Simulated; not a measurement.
# The substitutional impurity Ca_Li in LiF (Fm-3m) at charge +1

Aim: the structure, spin and electronic states of Ca_Li in LiF (Fm-3m) with charge +1. The model is a cell of 54 host atoms with 1 Li taken out and 1 Ca put in.

Method: plane-wave PAW DFT, PBEsol; relaxation and single points of a defect supercell at fixed charge in a uniform background.

### Step 1. Set-up

The cell holds 54 atoms: 26 Li, 27 F and 1 Ca. Its edges and angles: a = 8.499 Å, b = 8.499 Å, c = 8.499 Å, α = 60.0°, β = 60.0°, γ = 60.0°. It derives from LiF (space group Fm-3m). Nearest the centre at fractional (0.667, 0.667, 0.333): Ca51 at 0.00 Å, F28 at 2.00 Å, F34 at 2.00 Å, F32 at 2.00 Å, F44 at 2.00 Å, F46 at 2.00 Å, F50 at 2.00 Å, Li13 at 2.83 Å. The cell carries charge +1.

Screening for the image-charge correction: ε∞ = 2.09, ε0 = 9.46, from a response run on this crystal (DFPT, PBEsol) at that run's own cell.

The cell's shortest repeat is 8.5 Å.

### Step 2. Relaxation, PBEsol

Random displacements of about 0.05 Å break the site symmetry at the start, so that the relaxation can reach a distorted minimum if there is one. Forces are taken at one point at (¼, ¼, ¼). The cell holds 1 electron fewer than the neutral one, with a uniform background that keeps it neutral on the whole.

qp1.relax/input.yaml reads:

```yaml
crystal:
  lattice:
    - [0.0, 6.00988155, 6.00988155]
    - [6.00988155, 0.0, 6.00988155]
    - [6.00988155, 6.00988155, 0.0]
  atoms:
    - { symbol: Li, position: [0.0, 0.0, 0.0] }
    - { symbol: F, position: [0.16666667, 0.16666667, 0.16666667] }
    - { symbol: Li, position: [0.0, 0.0, 0.33333333] }
    - { symbol: F, position: [0.16666667, 0.16666667, 0.5] }
    - { symbol: Li, position: [0.0, 0.0, 0.66666667] }
    - { symbol: F, position: [0.16666667, 0.16666667, 0.83333333] }
    - { symbol: Li, position: [0.0, 0.33333333, 0.0] }
    - { symbol: F, position: [0.16666667, 0.5, 0.16666667] }
    - { symbol: Li, position: [0.0, 0.33333333, 0.33333333] }
    - { symbol: F, position: [0.16666667, 0.5, 0.5] }
    - { symbol: Li, position: [0.0, 0.33333333, 0.66666667] }
    - { symbol: F, position: [0.16666667, 0.5, 0.83333333] }
    - { symbol: Li, position: [0.0, 0.66666667, 0.0] }
    - { symbol: F, position: [0.16666667, 0.83333333, 0.16666667] }
    - { symbol: Li, position: [0.0, 0.66666667, 0.33333333] }
    - { symbol: F, position: [0.16666667, 0.83333333, 0.5] }
    - { symbol: Li, position: [0.0, 0.66666667, 0.66666667] }
    - { symbol: F, position: [0.16666667, 0.83333333, 0.83333333] }
    - { symbol: Li, position: [0.33333333, 0.0, 0.0] }
    - { symbol: F, position: [0.5, 0.16666667, 0.16666667] }
    - { symbol: Li, position: [0.33333333, 0.0, 0.33333333] }
    - { symbol: F, position: [0.5, 0.16666667, 0.5] }
    - { symbol: Li, position: [0.33333333, 0.0, 0.66666667] }
    - { symbol: F, position: [0.5, 0.16666667, 0.83333333] }
    - { symbol: Li, position: [0.33333333, 0.33333333, 0.0] }
    - { symbol: F, position: [0.5, 0.5, 0.16666667] }
    - { symbol: Li, position: [0.33333333, 0.33333333, 0.33333333] }
    - { symbol: F, position: [0.5, 0.5, 0.5] }
    - { symbol: Li, position: [0.33333333, 0.33333333, 0.66666667] }
    - { symbol: F, position: [0.5, 0.5, 0.83333333] }
    - { symbol: Li, position: [0.33333333, 0.66666667, 0.0] }
    - { symbol: F, position: [0.5, 0.83333333, 0.16666667] }
    - { symbol: Li, position: [0.33333333, 0.66666667, 0.33333333] }
    - { symbol: F, position: [0.5, 0.83333333, 0.5] }
    - { symbol: Li, position: [0.33333333, 0.66666667, 0.66666667] }
    - { symbol: F, position: [0.5, 0.83333333, 0.83333333] }
    - { symbol: Li, position: [0.66666667, 0.0, 0.0] }
    - { symbol: F, position: [0.83333333, 0.16666667, 0.16666667] }
    - { symbol: Li, position: [0.66666667, 0.0, 0.33333333] }
    - { symbol: F, position: [0.83333333, 0.16666667, 0.5] }
    - { symbol: Li, position: [0.66666667, 0.0, 0.66666667] }
    - { symbol: F, position: [0.83333333, 0.16666667, 0.83333333] }
    - { symbol: Li, position: [0.66666667, 0.33333333, 0.0] }
    - { symbol: F, position: [0.83333333, 0.5, 0.16666667] }
    - { symbol: Li, position: [0.66666667, 0.33333333, 0.33333333] }
    - { symbol: F, position: [0.83333333, 0.5, 0.5] }
    - { symbol: Li, position: [0.66666667, 0.33333333, 0.66666667] }
    - { symbol: F, position: [0.83333333, 0.5, 0.83333333] }
    - { symbol: Li, position: [0.66666667, 0.66666667, 0.0] }
    - { symbol: F, position: [0.83333333, 0.83333333, 0.16666667] }
    - { symbol: Ca, position: [0.66666667, 0.66666667, 0.33333333] }
    - { symbol: F, position: [0.83333333, 0.83333333, 0.5] }
    - { symbol: Li, position: [0.66666667, 0.66666667, 0.66666667] }
    - { symbol: F, position: [0.83333333, 0.83333333, 0.83333333] }
  host:
    repeats: [3, 3, 3]
    atoms:
      - { symbol: Li, position: [0.0, 0.0, 0.0] }
      - { symbol: F, position: [0.5, 0.5, 0.5] }
total_charge: 1
basis:
  ecutwfc: 420
  xc_grid: 2
hamiltonian:
  xc: pbesol
  pseudopotentials: { kind: paw, paw: { folder: soft_1 }, xc_functional: pbe }
kpoints:
  mp_grid: { grid: [1, 1, 1], shift: [0.25, 0.25, 0.25] }
scf:
  occupations: { method: fixed }
  max_iter: 80
output:
  forces: true
  charged_corrections:
    epsilon: 2.09
    static_epsilon: 9.46
    defect_position: [0.666667, 0.666667, 0.333333]
relax:
  f_tol: 0.02
  max_steps: 80
  random_displacement: { amplitude: 0.05, seed: 8677 }
checkpoint:
  write: "../qp1.relax.run"
  compress: false
  write_wavefunctions: true
  write_every: 100000
```

Launch:

```console
> dft run input.yaml --threads 4 --pin off --max-ram 7536MiB --backend cpu --events-out ev --progress --plain --runs-dir out
```

Numbers of over 12 decimals in the logs are rounded to 6 here.

The program printed:

```text
[... repeated set-up lines and file paths are left out, and long positions are rounded to six places ...]
Engine: dft, aarch64-unknown-linux-gnu
Pseudopotentials: kind: paw
Pseudopotential: Li, paw, valence charge 3, recommended cutoff 420 eV (normal), soft_1/Li.paw
Pseudopotential: F, paw, valence charge 7, recommended cutoff 420 eV (normal), soft_1/F.paw
Pseudopotential: Ca, paw, valence charge 10, recommended cutoff 420 eV (normal), soft_1/Ca.paw
Functional definition: PBEsol
  exchange = pbesol_x
  correlation = pbesol_c
Crystal: 54 atoms, lattice volume = 434.138 Å³
Basis set: ecut = 420 eV, 8441 PW (Γ), exchange–correlation on 120×120×120 points (8 copies of the dense FFT grid, shifted against one another)
Bands: 192, of which v1, the nominal top of the filled ones, is band 138 counted from 1 (137 counted from 0)
Symmetry: 1 space group operations
k-points: 1
Non-local potential: Li, projectors of the file, l = 0: 3, l = 1: 2, l = 2: 1
Non-local potential: F, projectors of the file, l = 0: 2, l = 1: 2, l = 2: 1
Non-local potential: Ca, projectors of the file, l = 0: 3, l = 1: 2, l = 2: 2
PAW form: soft (Blöchl's): semilocal exchange-correlation on the pseudo side does not see the compensation charge
PAW frozen core: F, regenerated for the run's functional, and the local potential with it (the file was generated under x = pbe(κ = 0.804, μ = 0.219515), c = pbe(β = 0.066725))
PAW frozen core: Ca, regenerated for the run's functional, and the local potential with it (the file was generated under x = pbe(κ = 0.804, μ = 0.219515), c = pbe(β = 0.066725))
PAW one-centre angular grid: Li, 110 points (default); XC on 64 Gauss nodes
PAW one-centre angular grid: F, 110 points (default); XC on 64 Gauss nodes
PAW one-centre angular grid: Ca, 110 points (default); XC on 64 Gauss nodes
Initial density: superposition of atomic densities (chi_scale 0.1, normalization cell, long waves kept (reshape's long-wave potential 0.34 eV rms))
Initial wavefunctions: pseudopotential atomic-orbital guess
Functional: x = pbesol(κ = 0.804, μ = 0.123457), c = pbesol(β = 0.046)
SCF iter   1: F=—  HF=-28777.523318 eV  |F-HF|=—  |Δ(HF+E_count)|=         —  Δρ=8.23e-2  dr2=3.33e1  ethr=3.10e-3  ⟨swp⟩=6.0  Hψ=790  notcnv=0  defer=51
preconditioner: auto → Resta (q_TF=auto, 2.530 Å⁻¹)  ε∞=2.9  [insulator: Δε(μ)=2.010 eV  Ē_g=19.164 eV  n_scr=112 (ndim 8)  ℏωp=26.2 eV  f_vac=0.000  ε∞_Penn≈2.9]
SCF iter   2: F=—  HF=-28772.071272 eV  |F-HF|=—  |Δ(HF+E_count)|=    5.45e0  Δρ=4.03e-2  dr2=4.60e0  ethr=3.10e-3  ⟨swp⟩=5.0  Hψ=325  notcnv=0  defer=51
SCF iter   3: F=—  HF=-28772.185839 eV  |F-HF|=—  |Δ(HF+E_count)|=   1.15e-1  Δρ=1.74e-2  dr2=9.49e-1  ethr=1.67e-3  ⟨swp⟩=3.0  Hψ=319  notcnv=0  defer=52
SCF iter   4: F=—  HF=-28772.237445 eV  |F-HF|=—  |Δ(HF+E_count)|=   5.16e-2  Δρ=4.30e-3  dr2=6.99e-2  ethr=3.44e-4  ⟨swp⟩=4.0  Hψ=321  notcnv=0  defer=52
SCF iter   5: F=—  HF=-28772.256169 eV  |F-HF|=—  |Δ(HF+E_count)|=   1.87e-2  Δρ=1.39e-3  dr2=5.27e-3  ethr=2.53e-5  ⟨swp⟩=4.0  Hψ=260  notcnv=0  defer=52
SCF iter   6: F=—  HF=-28772.259136 eV  |F-HF|=—  |Δ(HF+E_count)|=   2.97e-3  Δρ=6.51e-4  dr2=8.72e-4  ethr=1.91e-6  ⟨swp⟩=2.0  Hψ=298  notcnv=0  defer=52
SCF iter   7: F=—  HF=-28772.259371 eV  |F-HF|=—  |Δ(HF+E_count)|=   2.35e-4  Δρ=8.85e-5  dr2=1.89e-5  ethr=3.16e-7  ⟨swp⟩=2.0  Hψ=256  notcnv=0  defer=52
SCF iter   8: F=-28772.259388 eV  HF=-28772.259391 eV  |F-HF|=3.28e-6  |Δ(HF+E_count)|=   1.98e-5  Δρ=4.29e-5  dr2=4.40e-6  ethr=3.62e-9  ⟨swp⟩=3.0  Hψ=472  notcnv=0
SCF 1 converged in 8 iterations: F = -28772.259388 eV  dr2 = 4.40e-6
  greatest PAW one-centre occupation: 1.000 electrons in one spin orbital (limit 2), on the Li atom at site 18 (counted from 0), in its partial waves of l = 0
relax step   1: F+E_penalty+E_count = -28772.25938752 eV  Δ(F+E_penalty+E_count) = +0.000e0 eV  max|allowed force component| = 2.529e0 eV/Å  Δτ_max = 0.0000 Å  (8 SCF iters, dr2 threshold 1.00e-5 eV, accepted)
[... the SCF cycles and remarks between the steps are left out from here to the last step ...]
relax step   2: F+E_penalty+E_count = -28773.40233907 eV  Δ(F+E_penalty+E_count) = -1.143e0 eV  max|allowed force component| = 9.156e-1 eV/Å  Δτ_max = 0.0798 Å  (5 SCF iters, dr2 threshold 1.00e-4 eV, accepted)
relax step   3: F+E_penalty+E_count = -28773.85597499 eV  Δ(F+E_penalty+E_count) = -4.536e-1 eV  max|allowed force component| = 1.090e-1 eV/Å  Δτ_max = 0.1162 Å  (6 SCF iters, dr2 threshold 5.24e-5 eV, accepted)
relax step   4: F+E_penalty+E_count = -28773.86538304 eV  Δ(F+E_penalty+E_count) = -9.408e-3 eV  max|allowed force component| = 5.980e-2 eV/Å  Δτ_max = 0.0192 Å  (5 SCF iters, dr2 threshold 7.42e-7 eV, accepted)
SCF iter   1: F=—  HF=-28773.865960 eV  |F-HF|=—  |Δ(HF+E_count)|=         —  Δρ=4.71e-4  dr2=3.51e-4  ethr=1.53e-6  ⟨swp⟩=5.0  Hψ=356  notcnv=0  defer=52
SCF iter   2: F=—  HF=-28773.866052 eV  |F-HF|=—  |Δ(HF+E_count)|=   9.19e-5  Δρ=2.44e-4  dr2=1.00e-4  ethr=1.27e-7  ⟨swp⟩=1.0  Hψ=200  notcnv=0  defer=52
SCF iter   3: F=—  HF=-28773.866104 eV  |F-HF|=—  |Δ(HF+E_count)|=   5.17e-5  Δρ=5.18e-5  dr2=7.28e-6  ethr=3.63e-8  ⟨swp⟩=2.0  Hψ=220  notcnv=0  defer=50
SCF iter   4: F=—  HF=-28773.866551 eV  |F-HF|=—  |Δ(HF+E_count)|=   4.47e-4  Δρ=1.31e-5  dr2=4.33e-7  ethr=2.64e-9  ⟨swp⟩=3.0  Hψ=256  notcnv=0  defer=50
SCF iter   5: F=-28773.866551 eV  HF=-28773.866551 eV  |F-HF|=1.53e-8  |Δ(HF+E_count)|=   9.76e-8  Δρ=3.33e-6  dr2=3.31e-8  ethr=3.62e-11  ⟨swp⟩=3.0  Hψ=472  notcnv=0
SCF 5 converged in 5 iterations: F = -28773.866551 eV  dr2 = 3.31e-8
relax step   5: F+E_penalty+E_count = -28773.86655089 eV  Δ(F+E_penalty+E_count) = -1.168e-3 eV  max|allowed force component| = 1.580e-3 eV/Å  Δτ_max = 0.0035 Å  (5 SCF iters, accepted)
NSCF: frozen V_eff on 1 k-points
the band table was solved once a step of the walk had ended and its energy, with any forces and stress, was formed, with the checks that follow a solve (926 applications of the Hamiltonian). They found nothing against the state; [...]
SCF converged after 5 iterations
Free energy (F): -28773.866551 eV
Harris-Foulkes:  -28773.866551 eV  (|F-HF|=1.53e-8)
Internal energy: -28773.866551 eV  (E = F + TS)
E sigma→0 (E₀):  -28773.866551 eV
Fermi energy:    1.468912 eV
--- Per-component energies (eV) ---
  E_band       = -3093.641227
  E_kinetic    = 6064.059853
  E_local      = -17834.502092  (includes V_loc(G=0)·N_el)
  E_nonlocal   = 1951.269143
  E_hartree    = 6165.857880
  E_xc         = -2431.956489
  E_vxc        = -3136.317347  (∫ρ·V_xc dr)
  E_paw        = -6786.224817  (= ΣΔE_a)
  E_vpaw       = -2469.895048  (= ΣTr[D̂ρ^β])
  E_aug_tail   = 0.025875  (compensation charges beyond the density's cutoff)
  E_ewald      = -15903.660650
  E_core_change = 1.264746  (= ΣΔE_core)
  E_smearing   = -0.000000  (= −TS)
  E_closure    = -0.000000  (closes the sum)
  E_deformation_potential = 16.405001  (in the stress; not in F)
  Σ components = -28773.866551   (vs F -28773.866551, Δ=0.00e0)
--- Forces (eV/Å), atoms counted from 1 ---
  atom   1  Li    -0.00007144    -0.00022267    -0.00019506
  atom   2  F     -0.00002564     0.00001464    -0.00006068
  [... 25 atoms left out ...]
  atom  28  F      0.00089825    -0.00006971    -0.00024598
  [... 3 atoms left out ...]
  atom  32  F      0.00099179    -0.00022640     0.00029013
  [... 1 atom left out ...]
  atom  34  F      0.00046857    -0.00099447    -0.00098087
  atom  35  Li     0.00008593     0.00006271     0.00009131
  [... 8 atoms left out ...]
  atom  44  F     -0.00081031     0.00111422     0.00157831
  [... 1 atom left out ...]
  atom  46  F     -0.00130648     0.00073974     0.00026462
  atom  47  Li    -0.00012148     0.00003985    -0.00020633
  [... 2 atoms left out ...]
  atom  50  F     -0.00084728     0.00010580     0.00098498
  atom  51  Ca     0.00044044    -0.00032255    -0.00106178
  [... 1 atom left out ...]
  atom  53  Li     0.00015501     0.00009070     0.00026710
  [... 1 atom left out ...]
  max |Σ_I F_I| component: 8.59e-5 eV/Å
--- Charged-cell corrections in eV (Makov–Payne, q = +1.000 e, ε = 9.460) ---
  F (periodic)     = -28773.866551  (uncorrected; the corrections below are reported, never added to it)
  E_corr1          = +0.290309  (monopole, q²α_M/2εL)
  F Makov-Payne    = -28773.576242  (F + E_corr1; no measured alignment; for a localised charge, not one spread in a band: unchecked)
  no potential alignment in this run, which stands beside a crystal: run the host's input off dft write-host-input, and read the two finished runs by dft place-levels (neither reads a slab, a wire or a sheet, whose cell leaves a vacuum)
--- Band table (eV) ---
  k-point 0: bands = ["-38.6602", "-38.6442", "-38.6411", "-38.6409", [... 184 left out ...] "18.4924", "18.7265", "18.8329", "18.8334"]
--- Relaxed structure (5 steps of the walk, 5 accepted, 0 SCFs on fresh bases) ---
  F+E_penalty+E_count = -28773.86655089 eV   max|allowed force component| = 1.580e-3 eV/Å
  atoms:
    - { symbol: Li, position: [0.004072, 0.003108, -0.003927] }
    - { symbol: F, position: [0.167440, 0.166469, 0.165788] }
    [... 25 atoms left out ...]
    - { symbol: F, position: [0.489549, 0.488572, 0.510800] }
    [... 3 atoms left out ...]
    - { symbol: F, position: [0.489531, 0.844540, 0.154814] }
    [... 1 atom left out ...]
    - { symbol: F, position: [0.489364, 0.844360, 0.510605] }
    - { symbol: Li, position: [0.320165, 0.666453, 0.679975] }
    [... 8 atoms left out ...]
    - { symbol: F, position: [0.845478, 0.488538, 0.154836] }
    [... 1 atom left out ...]
    - { symbol: F, position: [0.845289, 0.488383, 0.510651] }
    - { symbol: Li, position: [0.667436, 0.319201, 0.679980] }
    [... 2 atoms left out ...]
    - { symbol: F, position: [0.845329, 0.844377, 0.154614] }
    - { symbol: Ca, position: [0.667459, 0.666473, 0.332687] }
    [... 1 atom left out ...]
    - { symbol: Li, position: [0.667420, 0.666439, 0.680044] }
    [... 1 atom left out ...]
```

The job ended after 14 s (4 threads of Arm Neoverse V2, shared host; peak memory 0.81 GiB; 50 s of CPU time).

Step by step:

```csv
step,energy less that of the first step (eV),largest force component (eV/Å)
1,0.0000,2.5293
2,-1.1430,0.9156
3,-1.5966,0.1090
4,-1.6060,0.0598
5,-1.6072,0.0016
```

The atoms that moved most (Å, from the sites as typed, ahead of the random displacement, the mean shift of all atoms taken out):

```csv
atom,dx,dy,dz,length
F50,-0.001,-0.001,0.135,0.135
F44,-0.135,0.001,0.001,0.135
F32,0.001,-0.135,0.001,0.135
F46,-0.001,0.135,-0.001,0.135
F34,0.135,-0.001,-0.001,0.135
F28,0.001,0.001,-0.135,0.135
Li49,-0.084,-0.084,0.000,0.119
Li15,0.000,0.084,0.084,0.119
```

The largest force component ends at 0.0016 eV/Å, within the tolerance of 0.02 eV/Å. The energy fell by 1.61 eV, counted from the randomly displaced start.

Neighbours of Ca51 at the end:

```csv
atom,distance (Å)
F50,2.138
F44,2.138
F46,2.138
F32,2.138
F34,2.138
F28,2.138
Li37,2.951
Li13,2.952
Li9,2.952
Li21,2.952
Li47,2.952
Li35,2.952
Li45,2.952
Li15,2.952
Li53,2.952
Li39,2.952
```

(Part 1 of 2 ends here.)

[Logs are printed without paths, hosts, clocks, repeated set-up lines and the standing remarks that a program may print on its own settings, such as how far it seeks lower states.]

[Hosts, paths, dates, database ids (printed as entryN), source tags and the programs' standing remarks are cut or masked in the printed files.]

[A defect's name tells the site on which it was built; relaxed atoms can leave that site.]

[For some hosts the program warned that the k-mesh of the response run may be too coarse for force constants and the static dielectric constant; such warnings are not shown here.]
